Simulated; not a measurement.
**V_Mg (−1) in a 32-atom cell of MgS (F-43m)**

How does the lattice of MgS (F-43m) respond to V_Mg at charge −1, and which states lie at the filling edge? The model is a cell of 32 host atoms with 1 Mg taken out.

Program: an electronic-structure code. Level of theory: plane-wave PAW DFT, PBEsol; relaxation of all atoms of a supercell at fixed charge in a uniform background; PAW set soft_1. Results are calculated unless marked as measured.

The cell holds 31 atoms: 15 Mg and 16 S. Cell: a = 9.788 Å, b = 9.788 Å, c = 9.788 Å, α = 109.5°, β = 109.5°, γ = 109.5°. It derives from MgS (space group F-43m). Nearest the centre at fractional (0.250, 0.500, 0.250): S22 at 2.45 Å, S26 at 2.45 Å, S23 at 2.45 Å, S17 at 2.45 Å, Mg11 at 4.00 Å, Mg15 at 4.00 Å, Mg1 at 4.00 Å, Mg2 at 4.00 Å. The cell carries charge −1.

Screening for the image-charge correction: ε∞ = 4.14, ε0 = 6.73, computed on the host (DFPT, PBEsol, on the r2SCAN cell), and a cell off the functional's own equilibrium shifts the ionic part.

The cell's shortest repeat is 9.8 Å.

The total moment is held at 1 μB.

```json
{
 "charge": "−1",
 "total moment": "1.00 μB, locked in the input",
 "energy gained in the first finished relaxation of this state as set up": "0.37 eV, from the randomly displaced start",
 "largest displacement from the ideal sites": "0.07 Å",
 "atoms nearest to the centre": "S 2.46, S 2.46, S 2.46, S 2.47, Mg 3.92, Mg 3.92, Mg 3.93, Mg 3.93, Mg 3.93, Mg 3.93, Mg 3.94, Mg 3.94 Å"
}
```

What this shows: At charge −1 the cell relaxes by 0.37 eV from its start (a figure that depends in part on that start) in its first finished relaxation; after the last one (PBEsol) atoms stand up to 0.07 Å from the ideal sites. The energy fell by 0.375 eV from the randomly displaced start; against the sites as typed, Mg15 ends farthest off, by 0.07 Å, once the mean shift is taken out. The character of the states at the filling edge was not obtained, because no run with that analysis finished for this charge. Keep in mind: one k-point off the zone centre stands for the whole zone; PBEsol makes the gap too small and tends to spread out bound carriers.

In doubt: warnings of the run leave room for a lower electronic state (in some of the runs), so energies may not be the lowest and differences between runs may mislead.

Q: Write an input and a launch command for the first run that leads to these results.

A: The input that was run:

qm1_M1.relax/input.yaml

```yaml
crystal:
  lattice:
    - [-5.65126634, 5.65126634, -5.65126634]
    - [5.65126634, 5.65126634, 5.65126634]
    - [5.65126634, -5.65126634, -5.65126634]
  atoms:
    - { symbol: Mg, position: [0.0, 0.0, 0.0] }
    - { symbol: Mg, position: [0.0, 0.25, 0.75] }
    - { symbol: Mg, position: [0.0, 0.5, 0.5] }
    - { symbol: Mg, position: [0.0, 0.75, 0.25] }
    - { symbol: Mg, position: [0.25, 0.0, 0.75] }
    - { symbol: Mg, position: [0.25, 0.25, 0.5] }
    - { symbol: Mg, position: [0.25, 0.5, 0.25] }
    - { symbol: Mg, position: [0.25, 0.75, 0.0] }
    - { symbol: Mg, position: [0.5, 0.0, 0.5] }
    - { symbol: Mg, position: [0.5, 0.25, 0.25] }
    - { symbol: Mg, position: [0.5, 0.5, 0.0] }
    - { symbol: Mg, position: [0.5, 0.75, 0.75] }
    - { symbol: Mg, position: [0.75, 0.0, 0.25] }
    - { symbol: Mg, position: [0.75, 0.25, 0.0] }
    - { symbol: Mg, position: [0.75, 0.5, 0.75] }
    - { symbol: Mg, position: [0.75, 0.75, 0.5] }
    - { symbol: S, position: [0.0, 0.0, 0.25] }
    - { symbol: S, position: [0.0, 0.25, 0.0] }
    - { symbol: S, position: [0.0, 0.5, 0.75] }
    - { symbol: S, position: [0.0, 0.75, 0.5] }
    - { symbol: S, position: [0.25, 0.0, 0.0] }
    - { symbol: S, position: [0.25, 0.25, 0.75] }
    - { symbol: S, position: [0.25, 0.5, 0.5] }
    - { symbol: S, position: [0.25, 0.75, 0.25] }
    - { symbol: S, position: [0.5, 0.0, 0.75] }
    - { symbol: S, position: [0.5, 0.25, 0.5] }
    - { symbol: S, position: [0.5, 0.5, 0.25] }
    - { symbol: S, position: [0.5, 0.75, 0.0] }
    - { symbol: S, position: [0.75, 0.0, 0.5] }
    - { symbol: S, position: [0.75, 0.25, 0.25] }
    - { symbol: S, position: [0.75, 0.5, 0.0] }
    - { symbol: S, position: [0.75, 0.75, 0.75] }
  supercell: [1, 1, 1]
  defects: [{ vacancy: 6 }]
total_charge: -1
basis:
  ecutwfc: 420
  xc_grid: 2
hamiltonian:
  xc: pbesol
  pseudopotentials: { kind: paw, paw: { folder: soft_1 }, xc_functional: pbe }
kpoints:
  mp_grid: { grid: [1, 1, 1], shift: [0.25, 0.25, 0.25] }
magnetization:
  spin_polarized: true
  initial_magnetization: 1
  spin_locking: { lock_magnetization: hard }
scf:
  occupations: { method: fixed }
  max_iter: 60
output:
  forces: true
  charged_corrections:
    epsilon: 4.14
    static_epsilon: 6.73
    defect_position: [0.25, 0.5, 0.25]
relax:
  f_tol: 0.02
  max_steps: 60
  random_displacement: { amplitude: 0.05, seed: 6192 }
checkpoint:
  write: "../qm1_M1.relax.run"
  compress: false
  write_wavefunctions: true
  write_every: 100000
```

Started as:

```sh
$ dft run input.yaml --threads 4 --pin off --max-ram 17899MiB --backend cpu --events-out ev --progress --plain --runs-dir out
```

Measured cost of this study's runs, whether or not they are used above (PBEsol, spin-polarised, Mg15S16, 31 atoms, charge -1, cutoff 420 eV), all on 4 threads of Arm Neoverse V1, shared host:

| run | k-mesh | runs | wall time |
| --- | --- | --- | --- |
| relaxation of atoms | 1×1×1 | 1 | 1.7 min |
| SCF, from a saved state | 1×1×1 | 2 | 8 to 8.2 s each |
| SCF, from a saved state | 2×2×2 | 2 | 49 s to 14 min each |
| SCF, from a saved state | 3×3×3 | 1 | 6 min |
| SCF, from a saved state | 4×4×4 | 1 | 15 min |

Each time is that of one step. Some steps read the files of earlier runs, which need not all be listed here.

[Logs are printed without paths, hosts, clocks, repeated set-up lines and the standing remarks that a program may print on its own settings, such as how far it seeks lower states.]

[Hosts, paths, dates, database ids (printed as entryN), source tags and the programs' standing remarks are cut or masked in the printed files.]

[A defect's name tells the site on which it was built; relaxed atoms can leave that site.]

[For some hosts the program warned that the k-mesh of the response run may be too coarse for force constants and the static dielectric constant; such warnings are not shown here.]
